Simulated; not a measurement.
# Li2Si2O5 (Ccc2): the host for defect calculations, part 2 of 3

Aim: the runs on the perfect crystal Li2Si2O5 (Ccc2) that a defect calculation needs first.

Plane-wave PAW DFT, PBEsol; single point of the host's primitive cell on a dense mesh (the session's first sound run).

So far: The structure; Primitive cell on a dense mesh; Self-consistent run.

### 4. Defect free supercell relaxed from its symmetric sites

This cell, the one that will hold the defects, is built from the relaxed host. Its coarser k-points can move the atoms a little, so it is relaxed from the symmetric sites, as the reference for the test of stability.

This step: plane-wave PAW DFT, PBEsol; relaxation of the defect-free supercell from its symmetric sites.

The input, pristine.symmetric/input.yaml:

```yaml
crystal:
  lattice:
    - [-11.6521169028, 0.0, 0.0]
    - [0.0, 14.6709703069, 0.0]
    - [0.0, 0.0, -14.3691225819]
  atoms:
    - { symbol: Li, position: [0.0760442019, 0.0574875062, 0.198772466] }
    - { symbol: Li, position: [0.3260442018, 0.5574875062, 0.198772466] }
    - { symbol: Li, position: [0.0760442019, 0.9425124938, 0.0321057994] }
    - { symbol: Li, position: [0.3260442018, 0.4425124938, 0.0321057994] }
    - { symbol: Li, position: [0.1739557982, 0.5574875062, 0.0321057994] }
    - { symbol: Li, position: [0.4239557982, 0.0574875062, 0.0321057994] }
    - { symbol: Li, position: [0.1739557982, 0.4425124938, 0.198772466] }
    - { symbol: Li, position: [0.4239557982, 0.9425124938, 0.198772466] }
    - { symbol: Si, position: [0.1720439198, 0.1477488331, 0.0311949859] }
    - { symbol: Si, position: [0.4220439198, 0.6477488331, 0.0311949859] }
    - { symbol: Si, position: [0.0779560802, 0.3522511669, 0.0311949859] }
    - { symbol: Si, position: [0.3279560802, 0.8522511669, 0.0311949859] }
    - { symbol: Si, position: [0.0779560802, 0.6477488331, 0.1978616525] }
    - { symbol: Si, position: [0.3279560802, 0.1477488331, 0.1978616525] }
    - { symbol: Si, position: [0.1720439198, 0.8522511669, 0.1978616525] }
    - { symbol: Si, position: [0.4220439198, 0.3522511669, 0.1978616525] }
    - { symbol: O, position: [0.1658735889, 0.5710098389, 0.1662959487] }
    - { symbol: O, position: [0.4158735889, 0.0710098389, 0.1662959487] }
    - { symbol: O, position: [0.1658735889, 0.4289901611, 0.3329626154] }
    - { symbol: O, position: [0.4158735889, 0.9289901611, 0.3329626154] }
    - { symbol: O, position: [0.125, 0.75, 0.1781507426] }
    - { symbol: O, position: [0.375, 0.25, 0.1781507426] }
    - { symbol: O, position: [0.0841264111, 0.9289901611, 0.1662959487] }
    - { symbol: O, position: [0.3341264111, 0.4289901611, 0.1662959487] }
    - { symbol: O, position: [0.125, 0.25, 0.0114840759] }
    - { symbol: O, position: [0.375, 0.75, 0.0114840759] }
    - { symbol: O, position: [0.2025648284, 0.862839297, 0.3101054481] }
    - { symbol: O, position: [0.4525648284, 0.362839297, 0.3101054481] }
    - { symbol: O, position: [0.2025648284, 0.137160703, 0.1434387814] }
    - { symbol: O, position: [0.4525648284, 0.637160703, 0.1434387814] }
[... 180 atom lines left out ...]
    - { symbol: O, position: [0.5474351716, 0.362839297, 0.8101054481] }
    - { symbol: O, position: [0.7974351716, 0.862839297, 0.8101054481] }
    - { symbol: O, position: [0.5474351716, 0.637160703, 0.9767721148] }
    - { symbol: O, position: [0.7974351716, 0.137160703, 0.9767721148] }
    - { symbol: O, position: [0.5841264111, 0.0710098389, 0.999629282] }
    - { symbol: O, position: [0.8341264111, 0.5710098389, 0.999629282] }
basis:
  ecutwfc: 420
  xc_grid: 2
hamiltonian:
  xc: pbesol
kpoints:
  mp_grid: { grid: [1, 1, 1] }
scf:
  occupations: { method: fermi_dirac, width: 0.01 }
  max_iter: 80
output:
  forces: true
relax:
  f_tol: 0.01
  max_steps: 60
  escape_saddle: false
checkpoint:
  write: "../pristine.symmetric.run"
  compress: false
  write_wavefunctions: false
  write_every: 100000
```

Launch:

```bash
$ dft run input.yaml --threads 4 --pin off --max-ram 15073MiB --backend cpu --events-out ev --progress --plain --runs-dir out
```

Numbers of over 12 decimals in the logs are rounded to 6 here.

Log:

```text
[... repeated set-up lines and file paths are left out, and long positions are rounded to six places ...]
[...]
Crystal: 216 atoms, lattice volume = 2456.371 Å³
Basis set: ecut = 420 eV, 47987 PW (Γ), exchange–correlation on 160×200×200 points (8 copies of the dense FFT grid, shifted against one another)
Bands: 744, of which v1, the nominal top of the filled ones, is band 528 counted from 1 (527 counted from 0)
Symmetry: 48 space group operations
[...]
k-points: 1
[...]
SCF iter   1: F=—  HF=-107149.379128 eV  |F-HF|=—  |Δ(HF+E_count)|=         —  Δρ=1.18e-2  dr2=2.72e0  ethr=1.77e-3  ⟨swp⟩=5.0  Hψ=2990  notcnv=0  defer=199
[...]
SCF iter   7: F=-107148.591463 eV  HF=-107148.591463 eV  |F-HF|=7.72e-7  |Δ(HF+E_count)|=   2.69e-5  Δρ=6.50e-6  dr2=1.02e-6  ethr=2.37e-10  ⟨swp⟩=4.0  Hψ=2044  notcnv=0
SCF 1 converged in 7 iterations: F = -107148.591463 eV  dr2 = 1.02e-6
[...]
relax step   1: F+E_penalty+E_count = -107148.59146347 eV  Δ(F+E_penalty+E_count) = +0.000e0 eV  max|allowed force component| = 2.418e-3 eV/Å  Δτ_max = 0.0000 Å  (7 SCF iters, dr2 threshold 2.50e-6 eV, accepted)
[...]
iter 1 solved again at ethr=1.10e-10 eV; its pass at ethr=3.10e-3 eV (dr2=1.16e-6 eV) is discarded
[...]
SCF iter   4: F=-107148.591464 eV  HF=-107148.591464 eV  |F-HF|=7.52e-9  |Δ(HF+E_count)|=   3.38e-7  Δρ=1.11e-6  dr2=2.38e-8  ethr=9.47e-12  ⟨swp⟩=4.0  Hψ=1805  notcnv=0
SCF 2 converged in 4 iterations: F = -107148.591464 eV  dr2 = 2.38e-8
relax step   2: F+E_penalty+E_count = -107148.59146395 eV  Δ(F+E_penalty+E_count) = -4.785e-7 eV  max|allowed force component| = 2.425e-3 eV/Å  Δτ_max = 0.0000 Å  (4 SCF iters, accepted)
SCF converged after 4 iterations
Free energy (F): -107148.591464 eV
[...]
Internal energy: -107148.591464 eV  (E = F + TS)
E sigma→0 (E₀):  -107148.591464 eV
Fermi energy:    5.184891 eV
[...]
--- Forces (eV/Å), atoms counted from 1 ---
  atom   1  Li     0.00069302    -0.00242528    -0.00023047
  atom   2  Li     0.00069302    -0.00242528    -0.00023047
  atom   3  Li     0.00069302     0.00242528    -0.00023047
  atom   4  Li     0.00069302     0.00242528    -0.00023047
  atom   5  Li    -0.00069302    -0.00242528    -0.00023047
  atom   6  Li    -0.00069302    -0.00242528    -0.00023047
  atom   7  Li    -0.00069302     0.00242528    -0.00023047
  atom   8  Li    -0.00069302     0.00242528    -0.00023047
  atom   9  Si     0.00082815     0.00006267     0.00065684
  atom  10  Si     0.00082815     0.00006267     0.00065684
  atom  11  Si    -0.00082815    -0.00006267     0.00065684
  atom  12  Si    -0.00082815    -0.00006267     0.00065684
  atom  13  Si    -0.00082815     0.00006267     0.00065684
  atom  14  Si    -0.00082815     0.00006267     0.00065684
  atom  15  Si     0.00082815    -0.00006267     0.00065684
  atom  16  Si     0.00082815    -0.00006267     0.00065684
  atom  17  O     -0.00168328    -0.00186153    -0.00113363
  atom  18  O     -0.00168328    -0.00186153    -0.00113363
  atom  19  O     -0.00168328     0.00186153    -0.00113363
  atom  20  O     -0.00168328     0.00186153    -0.00113363
  atom  21  O     -0.00000000    -0.00000000     0.00029649
  atom  22  O     -0.00000000     0.00000000     0.00029649
  atom  23  O      0.00168328     0.00186153    -0.00113363
  atom  24  O      0.00168328     0.00186153    -0.00113363
  atom  25  O     -0.00000000     0.00000000     0.00029649
  atom  26  O     -0.00000000     0.00000000     0.00029649
  atom  27  O      0.00011244    -0.00123761     0.00055800
  atom  28  O      0.00011244    -0.00123761     0.00055800
  atom  29  O      0.00011244     0.00123761     0.00055800
  atom  30  O      0.00011244     0.00123761     0.00055800
  atom  31  O     -0.00011244    -0.00123761     0.00055800
  atom  32  O     -0.00011244    -0.00123761     0.00055800
  atom  33  O     -0.00011244     0.00123761     0.00055800
  atom  34  O     -0.00011244     0.00123761     0.00055800
  atom  35  O      0.00168328    -0.00186153    -0.00113363
  atom  36  O      0.00168328    -0.00186153    -0.00113363
  atom  37  Li     0.00069302    -0.00242528    -0.00023047
  atom  38  Li     0.00069302    -0.00242528    -0.00023047
  atom  39  Li     0.00069302     0.00242528    -0.00023047
  atom  40  Li     0.00069302     0.00242528    -0.00023047
[...]
atom 205  O     -0.00000000     0.00000000     0.00029649
  atom 206  O     -0.00000000    -0.00000000     0.00029649
  atom 207  O      0.00011244    -0.00123761     0.00055800
  atom 208  O      0.00011244    -0.00123761     0.00055800
  atom 209  O      0.00011244     0.00123761     0.00055800
  atom 210  O      0.00011244     0.00123761     0.00055800
  atom 211  O     -0.00011244    -0.00123761     0.00055800
  atom 212  O     -0.00011244    -0.00123761     0.00055800
  atom 213  O     -0.00011244     0.00123761     0.00055800
  atom 214  O     -0.00011244     0.00123761     0.00055800
  atom 215  O      0.00168328    -0.00186153    -0.00113363
  atom 216  O      0.00168328    -0.00186153    -0.00113363
  max |Σ_I F_I| component: 4.81e-5 eV/Å
--- Relaxed structure (2 steps of the walk, 2 accepted, 0 SCFs on fresh bases) ---
  F+E_penalty+E_count = -107148.59146395 eV   max|allowed force component| = 2.425e-3 eV/Å
  atoms:
    - { symbol: Li, position: [0.076044, 0.0574875062, 0.198772] }
    - { symbol: Li, position: [0.326044, 0.5574875062, 0.198772] }
    - { symbol: Li, position: [0.076044, 0.942512, 0.032106] }
    - { symbol: Li, position: [0.326044, 0.4425124938, 0.032106] }
    - { symbol: Li, position: [0.173956, 0.5574875062, 0.032106] }
    - { symbol: Li, position: [0.423956, 0.0574875062, 0.032106] }
    - { symbol: Li, position: [0.173956, 0.4425124938, 0.198772] }
    - { symbol: Li, position: [0.423956, 0.942512, 0.198772] }
    - { symbol: Si, position: [0.172044, 0.1477488331, 0.031195] }
    - { symbol: Si, position: [0.4220439198, 0.6477488331, 0.031195] }
    - { symbol: Si, position: [0.077956, 0.3522511669, 0.031195] }
    - { symbol: Si, position: [0.3279560802, 0.8522511669, 0.031195] }
    - { symbol: Si, position: [0.077956, 0.6477488331, 0.197862] }
    - { symbol: Si, position: [0.3279560802, 0.1477488331, 0.197862] }
    - { symbol: Si, position: [0.172044, 0.8522511669, 0.197862] }
    - { symbol: Si, position: [0.4220439198, 0.3522511669, 0.197862] }
    - { symbol: O, position: [0.1658735889, 0.5710098389, 0.1662959487] }
[...]
- { symbol: O, position: [0.297435, 0.862839297, 0.143439] }
    - { symbol: O, position: [0.047435, 0.637160703, 0.3101054481] }
    - { symbol: O, position: [0.297435, 0.137160703, 0.3101054481] }
    - { symbol: O, position: [0.084126, 0.071010, 0.332963] }
    - { symbol: O, position: [0.334126, 0.5710098389, 0.332963] }
    - { symbol: Li, position: [0.076044, 0.0574875062, 0.532106] }
    - { symbol: Li, position: [0.326044, 0.5574875062, 0.532106] }
    - { symbol: Li, position: [0.076044, 0.942512, 0.3654391327] }
    - { symbol: Li, position: [0.326044, 0.4425124938, 0.3654391327] }
    - { symbol: Li, position: [0.173956, 0.5574875062, 0.3654391327] }
    - { symbol: Li, position: [0.423956, 0.0574875062, 0.3654391327] }
    - { symbol: Li, position: [0.173956, 0.4425124938, 0.532106] }
    - { symbol: Li, position: [0.423956, 0.942512, 0.532106] }
    - { symbol: Si, position: [0.172044, 0.1477488331, 0.3645283192] }
    - { symbol: Si, position: [0.4220439198, 0.6477488331, 0.3645283192] }
    - { symbol: Si, position: [0.077956, 0.3522511669, 0.3645283192] }
    - { symbol: Si, position: [0.3279560802, 0.8522511669, 0.3645283192] }
    - { symbol: Si, position: [0.077956, 0.6477488331, 0.531195] }
    - { symbol: Si, position: [0.3279560802, 0.1477488331, 0.531195] }
    - { symbol: Si, position: [0.172044, 0.8522511669, 0.531195] }
    - { symbol: Si, position: [0.4220439198, 0.3522511669, 0.531195] }
    - { symbol: O, position: [0.1658735889, 0.5710098389, 0.499629] }
    - { symbol: O, position: [0.415874, 0.071010, 0.499629] }
    - { symbol: O, position: [0.1658735889, 0.4289901611, 0.6662959487] }
    - { symbol: O, position: [0.415874, 0.9289901611, 0.6662959487] }
    - { symbol: O, position: [0.125000, 0.75, 0.5114840759] }
    - { symbol: O, position: [0.375000, 0.25, 0.5114840759] }
    - { symbol: O, position: [0.084126, 0.9289901611, 0.499629] }
    - { symbol: O, position: [0.334126, 0.4289901611, 0.499629] }
    - { symbol: O, position: [0.125000, 0.25, 0.344817] }
    - { symbol: O, position: [0.375000, 0.75, 0.344817] }
    - { symbol: O, position: [0.202565, 0.862839297, 0.643439] }
    - { symbol: O, position: [0.452565, 0.362839297, 0.643439] }
    - { symbol: O, position: [0.202565, 0.137160703, 0.476772] }
    - { symbol: O, position: [0.452565, 0.637160703, 0.476772] }
    - { symbol: O, position: [0.047435, 0.362839297, 0.476772] }
    - { symbol: O, position: [0.297435, 0.862839297, 0.476772] }
    - { symbol: O, position: [0.047435, 0.637160703, 0.643439] }
    - { symbol: O, position: [0.297435, 0.137160703, 0.643439] }
    - { symbol: O, position: [0.084126, 0.071010, 0.6662959487] }
    - { symbol: O, position: [0.334126, 0.5710098389, 0.6662959487] }
    - { symbol: Li, position: [0.076044, 0.0574875062, 0.8654391327] }
    - { symbol: Li, position: [0.326044, 0.5574875062, 0.8654391327] }
    - { symbol: Li, position: [0.076044, 0.942512, 0.698772] }
    - { symbol: Li, position: [0.326044, 0.4425124938, 0.698772] }
    - { symbol: Li, position: [0.173956, 0.5574875062, 0.698772] }
    - { symbol: Li, position: [0.423956, 0.0574875062, 0.698772] }
    - { symbol: Li, position: [0.173956, 0.4425124938, 0.8654391327] }
    - { symbol: Li, position: [0.423956, 0.942512, 0.8654391327] }
    - { symbol: Si, position: [0.172044, 0.1477488331, 0.697862] }
    - { symbol: Si, position: [0.4220439198, 0.6477488331, 0.697862] }
    - { symbol: Si, position: [0.077956, 0.3522511669, 0.697862] }
    - { symbol: Si, position: [0.3279560802, 0.8522511669, 0.697862] }
    - { symbol: Si, position: [0.077956, 0.6477488331, 0.864528] }
    - { symbol: Si, position: [0.3279560802, 0.1477488331, 0.864528] }
    - { symbol: Si, position: [0.172044, 0.8522511669, 0.864528] }
    - { symbol: Si, position: [0.4220439198, 0.3522511669, 0.864528] }
[...]
- { symbol: Li, position: [0.576044, 0.0574875062, 0.198772] }
    - { symbol: Li, position: [0.826044, 0.5574875062, 0.198772] }
    - { symbol: Li, position: [0.576044, 0.942512, 0.032106] }
    - { symbol: Li, position: [0.826044, 0.4425124938, 0.032106] }
    - { symbol: Li, position: [0.673956, 0.5574875062, 0.032106] }
    - { symbol: Li, position: [0.923956, 0.0574875062, 0.032106] }
    - { symbol: Li, position: [0.673956, 0.4425124938, 0.198772] }
    - { symbol: Li, position: [0.923956, 0.942512, 0.198772] }
    - { symbol: Si, position: [0.6720439198, 0.1477488331, 0.031195] }
    - { symbol: Si, position: [0.9220439198, 0.6477488331, 0.031195] }
    - { symbol: Si, position: [0.577956, 0.3522511669, 0.031195] }
    - { symbol: Si, position: [0.8279560802, 0.8522511669, 0.031195] }
    - { symbol: Si, position: [0.577956, 0.6477488331, 0.197862] }
    - { symbol: Si, position: [0.8279560802, 0.1477488331, 0.197862] }
    - { symbol: Si, position: [0.6720439198, 0.8522511669, 0.197862] }
    - { symbol: Si, position: [0.9220439198, 0.3522511669, 0.197862] }
[...]
- { symbol: Li, position: [0.576044, 0.0574875062, 0.532106] }
    - { symbol: Li, position: [0.826044, 0.5574875062, 0.532106] }
    - { symbol: Li, position: [0.576044, 0.942512, 0.3654391327] }
    - { symbol: Li, position: [0.826044, 0.4425124938, 0.3654391327] }
    - { symbol: Li, position: [0.673956, 0.5574875062, 0.3654391327] }
    - { symbol: Li, position: [0.923956, 0.0574875062, 0.3654391327] }
    - { symbol: Li, position: [0.673956, 0.4425124938, 0.532106] }
    - { symbol: Li, position: [0.923956, 0.942512, 0.532106] }
    - { symbol: Si, position: [0.6720439198, 0.1477488331, 0.3645283192] }
    - { symbol: Si, position: [0.9220439198, 0.6477488331, 0.3645283192] }
    - { symbol: Si, position: [0.577956, 0.3522511669, 0.3645283192] }
    - { symbol: Si, position: [0.8279560802, 0.8522511669, 0.3645283192] }
    - { symbol: Si, position: [0.577956, 0.6477488331, 0.531195] }
    - { symbol: Si, position: [0.8279560802, 0.1477488331, 0.531195] }
    - { symbol: Si, position: [0.6720439198, 0.8522511669, 0.531195] }
    - { symbol: Si, position: [0.9220439198, 0.3522511669, 0.531195] }
[...]
- { symbol: Li, position: [0.576044, 0.0574875062, 0.8654391327] }
    - { symbol: Li, position: [0.826044, 0.5574875062, 0.8654391327] }
    - { symbol: Li, position: [0.576044, 0.942512, 0.698772] }
    - { symbol: Li, position: [0.826044, 0.4425124938, 0.698772] }
    - { symbol: Li, position: [0.673956, 0.5574875062, 0.698772] }
    - { symbol: Li, position: [0.923956, 0.0574875062, 0.698772] }
    - { symbol: Li, position: [0.673956, 0.4425124938, 0.8654391327] }
    - { symbol: Li, position: [0.923956, 0.942512, 0.8654391327] }
    - { symbol: Si, position: [0.6720439198, 0.1477488331, 0.697862] }
    - { symbol: Si, position: [0.9220439198, 0.6477488331, 0.697862] }
    - { symbol: Si, position: [0.577956, 0.3522511669, 0.697862] }
    - { symbol: Si, position: [0.8279560802, 0.8522511669, 0.697862] }
    - { symbol: Si, position: [0.577956, 0.6477488331, 0.864528] }
    - { symbol: Si, position: [0.8279560802, 0.1477488331, 0.864528] }
    - { symbol: Si, position: [0.6720439198, 0.8522511669, 0.864528] }
    - { symbol: Si, position: [0.9220439198, 0.3522511669, 0.864528] }
[...]
- { symbol: O, position: [0.625, 0.25, 0.678151] }
    - { symbol: O, position: [0.875000, 0.75, 0.678151] }
    - { symbol: O, position: [0.702565, 0.862839297, 0.976772] }
    - { symbol: O, position: [0.952565, 0.362839297, 0.976772] }
    - { symbol: O, position: [0.702565, 0.137160703, 0.8101054481] }
    - { symbol: O, position: [0.952565, 0.637160703, 0.8101054481] }
    - { symbol: O, position: [0.547435, 0.362839297, 0.8101054481] }
    - { symbol: O, position: [0.797435, 0.862839297, 0.8101054481] }
    - { symbol: O, position: [0.547435, 0.637160703, 0.976772] }
    - { symbol: O, position: [0.797435, 0.137160703, 0.976772] }
    - { symbol: O, position: [0.584126, 0.071010, 0.999629] }
    - { symbol: O, position: [0.8341264111, 0.5710098389, 0.999629] }
```

The job ended after 83 s (4 threads of Arm Neoverse V1, shared host; peak memory 4.1 GiB; 5.4 min of CPU time).

No atom moved by 0.005 Å in the relaxation.

(Continued in part 3 of 3.)

[Logs are printed without paths, hosts, clocks, repeated set-up lines and the standing remarks that a program may print on its own settings, such as how far it seeks lower states.]

[Hosts, paths, dates, database ids (printed as entryN), source tags and the programs' standing remarks are cut or masked in the printed files.]

[Runs of the host that timed out are not shown.]

[For some hosts the program warned that the k-mesh of the response run may be too coarse for force constants and the static dielectric constant; such warnings are not always shown.]
